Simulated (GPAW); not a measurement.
# Core-hole calculation of the Na K edge in NaHF2 (R-3m), part 2 of 3

Aim: the near-edge shape at the Na K edge of NaHF2 (R-3m), and what the core hole does to it.

GPAW 26.7.0; X-ray absorption from dipole matrix elements to empty bands, plane-wave PAW LDA.

So far. Step 2 (The field without a hole): The mesh shows a gap of 6.60 eV, so the hole is first treated in a charged cell, without the excited electron. Step 3 (Spectrum without a core hole, Na atom 1): Main maxima below 24 eV (height): 7.7 eV (1.13), 12.8 eV (3.05) and 20.6 eV (1.03). A K edge sees empty p states on the absorber.

**5. Spectrum with FCH, Na atom 1**

The holes are 6.1 Å apart. In GPAW the data set carries the hole's charge, so charge=0 means a charged cell and charge=-1 a neutral one. The excited electron is left out and a uniform background balances the charge. After the field has converged, empty bands are computed with the density fixed and the dipole matrix elements are summed.

xas.py

```python
import numpy as np
from ase import Atoms
from ase.parallel import parprint, paropen
from gpaw import GPAW, PW, FermiDirac, Mixer, MixerDif, setup_paths
from gpaw.test import gen
setup_paths.insert(0, '.')
gen('Na', name='fch1s', xcname='LDA', corehole=(1, 0, 1), write_xml=True)
from gpaw.mpi import world
world.barrier()

atoms = Atoms('Na4F8H4',
    cell=[[3.474, -2.00571484, 4.58333333],
     [-3.474, -2.00571484, 4.58333333],
     [0, -4.01142967, -4.58333333]],
    scaled_positions=[[0, 0, 0],
     [0.5, 0.5, 0],
     [0, 0.5, 0.5],
     [0.5, 0, 0.5],
     [0.5824, 0.5824, 0.4176],
     [0.0824, 0.0824, 0.4176],
     [0.5824, 0.0824, 0.9176],
     [0.0824, 0.5824, 0.9176],
     [0.4176, 0.4176, 0.5824],
     [0.9176, 0.9176, 0.5824],
     [0.4176, 0.9176, 0.0824],
     [0.9176, 0.4176, 0.0824],
     [0.5, 0.5, 0.5],
     [0, 0, 0.5],
     [0.5, 0, 0],
     [0, 0.5, 0]],
    pbc=True)
atoms.calc = calc = GPAW(legacy_gpaw=True, mode=PW(500, force_complex_dtype=True), xc='LDA', setups={0: 'fch1s'},
    kpts={'size': (3, 3, 3), 'gamma': True}, occupations=FermiDirac(0.02),
    charge=0, mixer=Mixer(0.1, 5, 50), maxiter=150,
    convergence={'density': 0.0001, 'eigenstates': 1e-6}, txt='scf.txt')
energy = atoms.get_potential_energy() + calc.get_reference_energy()
ef = calc.get_fermi_level()
out = dict(energy=energy, fermi=ef, forces=atoms.get_forces().tolist())
parprint(f'all-electron energy {energy:.4f} eV, Fermi level {ef:.4f} eV')
ev = np.array([[calc.get_eigenvalues(k, s) for k in range(len(calc.get_ibz_k_points()))] for s in range(calc.get_number_of_spins())])
out['homo'], out['lumo'], out['counts'] = ev[ev < ef].max(), ev[ev > ef].min(), sorted(set((ev < ef).sum((0, 2)).tolist()))
out['filled'] = (ev[:, 0] < ef).sum(1).tolist()

from ase.units import Ha
from gpaw.xas import dipole_matrix_elements
nb = int(calc.get_number_of_electrons() / 2) + 117
top, nb = nb, nb + 8 + nb // 12
nscf = calc.fixed_density(kpts={'size': (4, 4, 4), 'gamma': True}, nbands=nb,
    convergence={'bands': top, 'eigenstates': 5e-3}, maxiter=60, txt='nscf.txt')
cell = atoms.cell.array
ops = [cell.T @ U.T @ np.linalg.inv(cell.T) for U in nscf.wfs.kd.symmetry.op_scc]
filled = [44]  # bands filled in the ground state, by spin
E = np.arange(-6, 34, 0.1)
fwhm = np.interp(E, [4, 25], [0.9, 3.5])
Y, X, zero, highest = 0, 0, 1e9, 1e9
for spin in range(nscf.get_number_of_spins()):
    wfs = nscf.wfs
    mine = wfs.bd.get_slice()  # this rank's bands
    A = dipole_matrix_elements(wfs.setups[0])
    eps = np.zeros((wfs.kd.nibzkpts, nb))
    d = np.zeros((3, A.shape[1], wfs.kd.nibzkpts, nb), complex)
    for kpt in wfs.kpt_u:
        if kpt.s == spin and 0 in kpt.P_ani:
            eps[kpt.k, mine] = kpt.eps_n * Ha
            d[:, :, kpt.k, mine] = (kpt.weight * wfs.nspins / 2) ** 0.5 * np.inner(A, kpt.P_ani[0])
    world.sum(eps)
    world.sum(d)
    T = np.einsum('amkn,bmkn->abkn', d, d.conj()).real
    T = sum(np.einsum('ai,ijkn,bj->abkn', R, T, R) for R in ops) / len(ops)
    empty = np.ones_like(eps, bool) & (np.arange(nb) >= filled[spin])
    zero, highest = min(zero, eps[empty].min()), min(highest, eps[:, top - 1].min())
    lines = [(eps, T, empty)] if spin == 0 else lines + [(eps, T, empty)]
for eps, T, empty in lines:
    f = np.einsum('aakn->akn', T).reshape(3, -1)
    x = eps.ravel() - zero
    w = np.interp(x, E, fwhm) / 2.35482
    g = np.exp(-0.5 * ((E[:, None] - x) / w) ** 2) / (w * (2 * np.pi) ** 0.5)
    Y = Y + (f * empty.ravel()) @ g.T
    X = X + (f * ~empty.ravel()) @ g.T
out.update(E=E.round(2).tolist(), xas=Y.tolist(), xes=X.tolist(), zero=zero, valid=highest - zero, nk=len(eps), nb=nb)
for i in range(0, len(E), 10):
    parprint(f'{E[i]:7.2f}', *(f'{v:10.3e}' for v in Y[:, i]))
import json
with paropen('out.json', 'w') as f:
    json.dump(out, f)
```

Command:

```
OMP_NUM_THREADS=1 mpirun -n 4 gpaw python xas.py
```

Numbers of over 12 decimals in the logs are rounded to 6 here.

The log of the run:

```text
Input parameters:
  convergence: {density: 0.0001,
                eigenstates: 1e-06}
  kpts: {gamma: True,
         size: (3, 3, 3)}
  maxiter: 150
  mixer: {backend: pulay,
          beta: 0.1,
          method: separate,
          nmaxold: 5,
          weight: 50}
  mode: {ecut: 500.0,
         force_complex_dtype: True,
         name: pw}
  occupations: {fixmagmom: False,
                name: fermi-dirac,
                width: 0.02}
  setups: {0: fch1s}

Initialize ...

[... PAW data sets ...]

Reference energy: -38151.311868  # eV

Spin-paired calculation

[... convergence settings ...]
Symmetries present (total): 4
  [... symmetry matrices ...]

27 k-points: 3 x 3 x 3 Monkhorst-Pack grid
10 k-points in the irreducible part of the Brillouin zone
       k-points in crystal coordinates                weights
   0:     0.00000000    0.00000000    0.00000000          1/27
   1:     0.00000000    0.00000000    0.33333333          2/27
   2:     0.33333333   -0.33333333    0.00000000          2/27
   3:     0.33333333   -0.33333333    0.33333333          4/27
   4:     0.33333333    0.00000000   -0.33333333          4/27
   5:     0.33333333    0.00000000    0.00000000          4/27
   6:     0.33333333    0.00000000    0.33333333          4/27
   7:     0.33333333    0.33333333   -0.33333333          2/27
   8:     0.33333333    0.33333333    0.00000000          2/27
   9:     0.33333333    0.33333333    0.33333333          2/27

Wave functions: Plane wave expansion
  Cutoff energy: 500.000 eV
  Number of coefficients (min, max): 4841, 4877
  Pulay-stress correction: 0.000000 eV/Ang^3 (de/decut=0.000000)
  Using FFTW library
  Wavefunction extrapolation:
    Improved wavefunction reuse through dual PAW basis

Occupation numbers: Fermi-Dirac:
  width: 0.0200  # eV

Eigensolver
   Davidson(niter=2)

Densities:
  Coarse grid: 32*32*32 grid
  Fine grid: 64*64*64 grid
  Total Charge: 1.000000

Density mixing:
  Method: separate
  Backend: pulay
  Linear mixing parameter: 0.1
  old densities: 5
  Width of damping distribution: 1.1
  Damping of long wavelength oscillations: 50

[... Hamiltonian set-up ...]
Number of atoms: 16
Number of atomic orbitals: 64
Number of bands in calculation: 57
Number of valence electrons: 88
Bands to converge: occupied

... initialized

Initializing position-dependent things.

Density initialized from atomic densities
Creating initial wave functions:
  57 bands from LCAO basis set

         F       F
              Na
           F

          H F     H
            H
               Na
            F
         Na   F  Na

        F     H F

Atomic positions and initial magnetic moments

Positions:
   0 Na     0.000000    0.000000    0.000000    ( 0.0000,  0.0000,  0.0000)
   1 Na     0.000000   -2.005715    4.583333    ( 0.0000,  0.0000,  0.0000)
   2 Na    -1.737000   -3.008572    0.000000    ( 0.0000,  0.0000,  0.0000)
   3 Na     1.737000   -3.008572    0.000000    ( 0.0000,  0.0000,  0.0000)
   4 F      0.000000   -4.011430    3.424667    ( 0.0000,  0.0000,  0.0000)
   5 F     -0.000000   -2.005715   -1.158667    ( 0.0000,  0.0000,  0.0000)
   6 F      1.737000   -5.014287   -1.158667    ( 0.0000,  0.0000,  0.0000)
[...]
13 H      0.000000   -2.005715   -2.291667    ( 0.0000,  0.0000,  0.0000)
  14 H      1.737000   -1.002857    2.291667    ( 0.0000,  0.0000,  0.0000)
  15 H     -1.737000   -1.002857    2.291667    ( 0.0000,  0.0000,  0.0000)

Unit cell:
           periodic     x           y           z      points  spacing
  1. axis:    yes    3.474000   -2.005715    4.583333    32     0.1723
  2. axis:    yes   -3.474000   -2.005715    4.583333    32     0.1723
  3. axis:    yes    0.000000   -4.011430   -4.583333    32     0.1723

  Lengths:   6.090855   6.090855   6.090855
  Angles:  110.448874 110.448874  69.551126

Effective grid spacing dv^(1/3) = 0.1802

iter:   1   -85.644262
iter:   2   -84.567052   -1.40  -1.24
iter:   3   -83.353519   -1.14  -1.32
iter:   4   -83.415380   -1.76  -1.52
iter:   5   -83.290791   -1.94  -1.87
iter:   6   -83.290561   -3.66  -2.69
iter:   7   -83.287257c  -4.10  -2.69
iter:   8   -83.288260c  -3.58  -3.07
iter:   9   -83.286887c  -3.80  -3.05
iter:  10   -83.286785c  -5.66  -3.58
iter:  11   -83.286788c  -5.50  -4.01c
iter:  12   -83.286773c  -6.15c -4.00c

Converged after 12 iterations.

Dipole moment: (0.000000, -0.000000, 0.000000) |e|*Ang

Energy contributions relative to reference atoms: (reference = -38151.311868)

Kinetic:        +57.431809
Potential:      -74.103797
External:        +0.000000
XC:             -68.205396
Entropy (-ST):   -0.000000
Local:           +1.590612
SIC:             +0.000000
--------------------------
Free energy:    -83.286773
Extrapolated:   -83.286773

Showing only first 2 kpts
 Kpt  Band  Eigenvalues  Occupancy
  0    42     -3.12073    2.00000
  0    43     -3.12073    2.00000
  0    44      2.33115    0.00000
  0    45      6.59463    0.00000

  1    42     -3.12040    2.00000
  1    43     -3.12037    2.00000
  1    44      3.04481    0.00000
[...]
Fermi level: -1.48581

Gap: 5.397 eV
Transition (v -> c):
  (s=0, k=7, n=43, [0.33, 0.33, -0.33]) -> (s=0, k=0, n=44, [0.00, 0.00, 0.00])
Direct/indirect transitions are different
Direct gap: 5.452 eV
Transition at: (s=0, k=0, n=43, [0.00, 0.00, 0.00])

Forces in eV/Ang:
  0 Na    0.00000    0.00000    0.00000
  1 Na    0.00000    0.00000    0.00000
  2 Na    0.00000    0.00000    0.00000
  3 Na    0.00000    0.00000    0.00000
  4 F     0.00000    0.00004    0.53967
  5 F     0.00000    0.95055    0.85565
  6 F     0.82322   -0.47527    0.85566
[...]
13 H     0.00000    0.00000    0.00000
 14 H    -0.00000    0.00000   -0.00000
 15 H     0.00000    0.00000    0.00000
Scalar-relativistic atomic LDA calculation for Na (Sodium, Z=11)
Core hole in 1s state (1s occupation: 1.0)
450 radial gridpoints.
|------------------------------------------------|
|------------------------------------------------|
[... the atom generator's iteration count ...]

Energy contributions:
-------------------------
Kinetic:     +121.598735
XC:           -10.904363
Potential:   -232.518379
-------------------------
Total:       -121.824006

state      eigenvalue         ekin         rmax
-----------------------------------------------
1s^1.0 :   -41.898740    58.420191        0.092
2s^2.0 :    -3.051968     8.014323        0.573
2p^6.0 :    -2.078988     7.713186        0.480
3s^1.0 :    -0.412699     0.870779        2.410
3p^0.0 :    -0.267113     0.628259        2.891
-----------------------------------------------
(units: Bohr and Hartree)

Generating PAW setup
Kinetic energy of the core from tauc = 74.568592
Cutoffs:
rc(s)=2.270
rc(p)=2.300
rc(d)=2.340
rc(vbar)=2.330
rc(comp)=2.230
rc(nct)=2.340

Kinetic energy of the core states: 74.448837
Charge: 1.0
Core electrons: 3.0
Valence electrons: 7.0
Pseudo-core charge: 0.075315
Shape function alpha=2.011
Pseudo-electron charge 1.446913
state    eigenvalue         norm
--------------------------------
3s(1) :    -0.412699     1.033249
*s    :     0.587301
2p(6) :    -2.078988     0.056391
3p(0) :    -0.267113     0.997619
*d    :     0.000000
--------------------------------

Diagonalizing with gridspacing h=0.050

state   all-electron     PAW
-------------------------------
3s:      -0.412699    -0.412767
2p:      -2.078988    -2.079210
*d:                   -0.106617
*f:                   -0.023408
-------------------------------
all-electron energy -38234.5986 eV, Fermi level -1.4858 eV
[...]
31.00  4.748e-06  4.748e-06  4.469e-06
  32.00  4.905e-06  4.905e-06  4.085e-06
  33.00  4.895e-06  4.895e-06  4.067e-06
```

The job ended after 1.8 min (4 MPI ranks of Intel Xeon Platinum 8488C (Sapphire Rapids), shared host; peak memory 0.43 GiB).

The Na K spectrum, Na atom 1, full core hole (charged cell) (energy from the lowest empty level; intensity scaled to a mean of 1 over the first 20 eV; polarised curves are means over the symmetry-equivalent atoms):

```csv
E (eV),isotropic,ε ⊥ c,ε ∥ c
-2.0,0.00,0.00,0.00
-1.4,0.00,0.00,0.00
-0.8,0.00,0.00,0.00
-0.2,0.00,0.00,0.00
0.4,0.02,0.01,0.03
1.0,0.05,0.03,0.08
1.6,0.07,0.04,0.15
2.2,0.29,0.15,0.56
2.8,0.74,0.44,1.35
3.4,1.24,1.02,1.69
4.0,1.67,1.65,1.69
4.6,2.00,1.88,2.24
5.2,1.74,1.92,1.36
5.8,1.48,1.65,1.14
6.4,1.77,1.71,1.90
7.0,1.78,1.80,1.74
7.6,1.61,1.74,1.37
8.2,1.40,1.42,1.36
8.8,1.17,1.05,1.40
9.4,1.17,1.10,1.31
10.0,1.47,1.58,1.26
10.6,1.77,2.05,1.22
11.2,1.90,2.29,1.14
11.8,1.81,2.15,1.13
12.4,1.42,1.56,1.14
13.0,0.95,0.90,1.07
13.6,0.66,0.54,0.90
14.2,0.51,0.41,0.72
14.8,0.45,0.37,0.60
15.4,0.42,0.37,0.53
16.0,0.41,0.38,0.47
16.6,0.42,0.41,0.44
17.2,0.45,0.46,0.45
17.8,0.50,0.52,0.48
18.4,0.55,0.57,0.51
19.0,0.59,0.61,0.55
19.6,0.61,0.62,0.58
20.2,0.61,0.61,0.61
20.8,0.61,0.59,0.64
21.4,0.59,0.56,0.64
22.0,0.55,0.52,0.62
22.6,0.51,0.47,0.59
23.2,0.46,0.41,0.55
23.8,0.41,0.35,0.52
24.4,0.37,0.30,0.50
25.0,0.34,0.26,0.49
25.6,0.32,0.24,0.47
26.2,0.31,0.23,0.46
26.8,0.30,0.23,0.45
27.4,0.31,0.24,0.46
28.0,0.33,0.25,0.47
28.6,0.35,0.28,0.47
29.2,0.37,0.32,0.47
29.8,0.38,0.35,0.45
30.4,0.39,0.38,0.41
31.0,0.39,0.40,0.38
31.6,0.39,0.41,0.35
```

Main maxima below 24 eV (height): 4.7 eV (2.00), 6.7 eV (1.82), 11.3 eV (1.91) and 20.0 eV (0.61). 

The hole costs E(hole) − E(ground) = 1074.20 eV, and the lowest empty level of the hole cell on the spectrum's mesh lies at 2.33 eV, which puts the zero at 1076.53 eV. One term is added: -11.92 eV, since the hole is spin-paired here and a spin-polarised one costs that much less in the free atom (computed apart). The photon energy is then 1064.61 eV. The tabulated edge of the element is 1070.8 eV. The functional and the charged cell's background leave an error in such absolute values: in the free atom LDA prices this hole 5.9 eV below PBE (computed apart), and PBE is itself good to a few eV.

**6. Excitation energy, Na atom 1**

With the excited electron kept in the cell the system stays neutral, and the energy difference is an excitation energy by itself. In a small cell that electron takes up a good share of the lowest empty band, or all of one, which shifts the value from the true onset.

Changed against the first core-hole run: core hole to XCH, with the smearing that suits a partly filled band.

scf.py

```python
import numpy as np
from ase import Atoms
from ase.parallel import parprint, paropen
from gpaw import GPAW, PW, FermiDirac, Mixer, MixerDif, setup_paths
from gpaw.test import gen
setup_paths.insert(0, '.')
gen('Na', name='fch1s', xcname='LDA', corehole=(1, 0, 1), write_xml=True)
from gpaw.mpi import world
world.barrier()

atoms = Atoms('Na4F8H4',
    cell=[[3.474, -2.00571484, 4.58333333],
     [-3.474, -2.00571484, 4.58333333],
     [0, -4.01142967, -4.58333333]],
    scaled_positions=[[0, 0, 0],
     [0.5, 0.5, 0],
     [0, 0.5, 0.5],
     [0.5, 0, 0.5],
     [0.5824, 0.5824, 0.4176],
     [0.0824, 0.0824, 0.4176],
     [0.5824, 0.0824, 0.9176],
     [0.0824, 0.5824, 0.9176],
     [0.4176, 0.4176, 0.5824],
     [0.9176, 0.9176, 0.5824],
     [0.4176, 0.9176, 0.0824],
     [0.9176, 0.4176, 0.0824],
     [0.5, 0.5, 0.5],
     [0, 0, 0.5],
     [0.5, 0, 0],
     [0, 0.5, 0]],
    pbc=True)
atoms.calc = calc = GPAW(legacy_gpaw=True, mode=PW(500, force_complex_dtype=True), xc='LDA', setups={0: 'fch1s'},
    kpts={'size': (3, 3, 3), 'gamma': True}, occupations=FermiDirac(0.04),
    charge=-1, mixer=Mixer(0.1, 5, 50), maxiter=150,
    convergence={'density': 0.0001, 'eigenstates': 1e-6}, txt='scf.txt')
energy = atoms.get_potential_energy() + calc.get_reference_energy()
ef = calc.get_fermi_level()
out = dict(energy=energy, fermi=ef, forces=atoms.get_forces().tolist())
parprint(f'all-electron energy {energy:.4f} eV, Fermi level {ef:.4f} eV')
ev = np.array([[calc.get_eigenvalues(k, s) for k in range(len(calc.get_ibz_k_points()))] for s in range(calc.get_number_of_spins())])
out['homo'], out['lumo'], out['counts'] = ev[ev < ef].max(), ev[ev > ef].min(), sorted(set((ev < ef).sum((0, 2)).tolist()))
out['filled'] = (ev[:, 0] < ef).sum(1).tolist()
import json
with paropen('out.json', 'w') as f:
    json.dump(out, f)
```

Command:

```
OMP_NUM_THREADS=1 mpirun -n 4 gpaw python scf.py
```

The log of the run:

```text
Input parameters:
  charge: -1
  convergence: {density: 0.0001,
                eigenstates: 1e-06}
  kpts: {gamma: True,
         size: (3, 3, 3)}
  maxiter: 150
  mixer: {backend: pulay,
          beta: 0.1,
          method: separate,
          nmaxold: 5,
          weight: 50}
  mode: {ecut: 500.0,
         force_complex_dtype: True,
         name: pw}
  occupations: {fixmagmom: False,
[...]
3s(1) :    -0.412699     1.033249
*s    :     0.587301
2p(6) :    -2.078988     0.056391
3p(0) :    -0.267113     0.997619
*d    :     0.000000
--------------------------------

Diagonalizing with gridspacing h=0.050

state   all-electron     PAW
-------------------------------
3s:      -0.412699    -0.412767
2p:      -2.078988    -2.079210
*d:                   -0.106617
*f:                   -0.023408
-------------------------------
all-electron energy -38231.4718 eV, Fermi level 3.3893 eV
[key lines of the parts left out:]
Converged after 13 iterations.
Dipole moment: (0.000000, -0.000000, 0.000000) |e|*Ang
Free energy:    -80.165566
Fermi level: 3.38927
```

The job ended after 24 s (4 MPI ranks; peak memory 0.24 GiB; 96 s of CPU time).

The total-energy difference is 1077.33 eV. With the free-atom term of -11.92 eV for this edge, the photon energy is 1065.40 eV.

**7. Spectrum with HCH, Na atom 1**

The holes are 6.1 Å apart. The data set carries half a charge, which charge=0 leaves uncompensated but for the background. Half a hole is Slater's transition state, a compromise that weakens the attraction. After the field has converged, empty bands are computed with the density fixed and the dipole matrix elements are summed.

Changed against the first core-hole run: core hole from full to half.

Changes to xas.py since step 5:

```diff
@@ -6,3 +6,3 @@
 setup_paths.insert(0, '.')
-gen('Na', name='fch1s', xcname='LDA', corehole=(1, 0, 1), write_xml=True)
+gen('Na', name='hch1s', xcname='LDA', corehole=(1, 0, 0.5), write_xml=True)
 from gpaw.mpi import world
@@ -31,3 +31,3 @@
     pbc=True)
-atoms.calc = calc = GPAW(legacy_gpaw=True, mode=PW(500, force_complex_dtype=True), xc='LDA', setups={0: 'fch1s'},
+atoms.calc = calc = GPAW(legacy_gpaw=True, mode=PW(500, force_complex_dtype=True), xc='LDA', setups={0: 'hch1s'},
     kpts={'size': (3, 3, 3), 'gamma': True}, occupations=FermiDirac(0.02),
```

Command:

```
OMP_NUM_THREADS=1 mpirun -n 4 gpaw python xas.py
```

The log of the run:

```text
Input parameters:
  convergence: {density: 0.0001,
                eigenstates: 1e-06}
  kpts: {gamma: True,
         size: (3, 3, 3)}
  maxiter: 150
  mixer: {backend: pulay,
          beta: 0.1,
          method: separate,
          nmaxold: 5,
          weight: 50}
  mode: {ecut: 500.0,
         force_complex_dtype: True,
         name: pw}
  occupations: {fixmagmom: False,
                name: fermi-dirac,
[...]
*d    :     0.000000
--------------------------------

Diagonalizing with gridspacing h=0.050

state   all-electron     PAW
-------------------------------
3s:      -0.241617    -0.241654
2p:      -1.532724    -1.532972
*d:                   -0.027516
*f:                    0.022670
-------------------------------
all-electron energy -38784.9849 eV, Fermi level -1.6309 eV
[...]
32.00  5.182e-06  5.182e-06  4.566e-06
  33.00  5.187e-06  5.187e-06  4.485e-06
[key lines of the parts left out:]
Converged after 12 iterations.
Dipole moment: (0.000000, -0.000000, 0.000000) |e|*Ang
Free energy:    -77.784420
Fermi level: -1.63093
```

It took 77 s on 4 MPI ranks; peak memory 0.43 GiB.

```csv
E (eV),first run,this run
-2.0,0.00,0.00
-1.0,0.00,0.00
0.0,0.01,0.00
1.0,0.05,0.05
2.0,0.16,0.19
3.0,0.86,0.41
4.0,1.67,0.83
5.0,1.88,1.12
6.0,1.56,1.12
7.0,1.78,1.45
8.0,1.48,1.41
9.0,1.13,1.10
10.0,1.47,1.28
11.0,1.88,2.05
12.0,1.71,2.67
13.0,0.95,1.77
14.0,0.55,0.88
15.0,0.44,0.61
16.0,0.41,0.57
17.0,0.44,0.59
18.0,0.52,0.67
19.0,0.59,0.76
20.0,0.61,0.80
21.0,0.60,0.77
22.0,0.55,0.70
23.0,0.47,0.60
24.0,0.39,0.51
25.0,0.34,0.45
26.0,0.31,0.41
27.0,0.30,0.39
28.0,0.33,0.39
29.0,0.36,0.41
30.0,0.39,0.42
31.0,0.39,0.42
32.0,0.39,0.42
```

Against the first run the r.m.s. difference is 37 %. Another feature, at 12.0 eV (2.67), becomes the highest below 16 eV; the one at 4.7 eV (2.00) is now at 5.1 eV (1.13).

(Continued in part 3 of 3.)

[Banner, clock and machine lines of the logs are left out without a mark of their own.]

[Logs are printed without paths, hosts, clocks, repeated set-up lines and the standing remarks that a program may print on its own settings, such as how far it seeks lower states.]

[Hosts, paths, dates, database ids (printed as entryN), source tags and the programs' standing remarks are cut or masked in the printed files.]

[Lists of maxima count a maximum above −3 eV only where it reaches 4 % of the highest in the window and stands out from its surroundings by 2 % of it (1.5 % where it reaches 55 %); shoulders and weaker maxima are passed over, and of the rest the first, up to two pre-edge ones and the few strongest are named.]
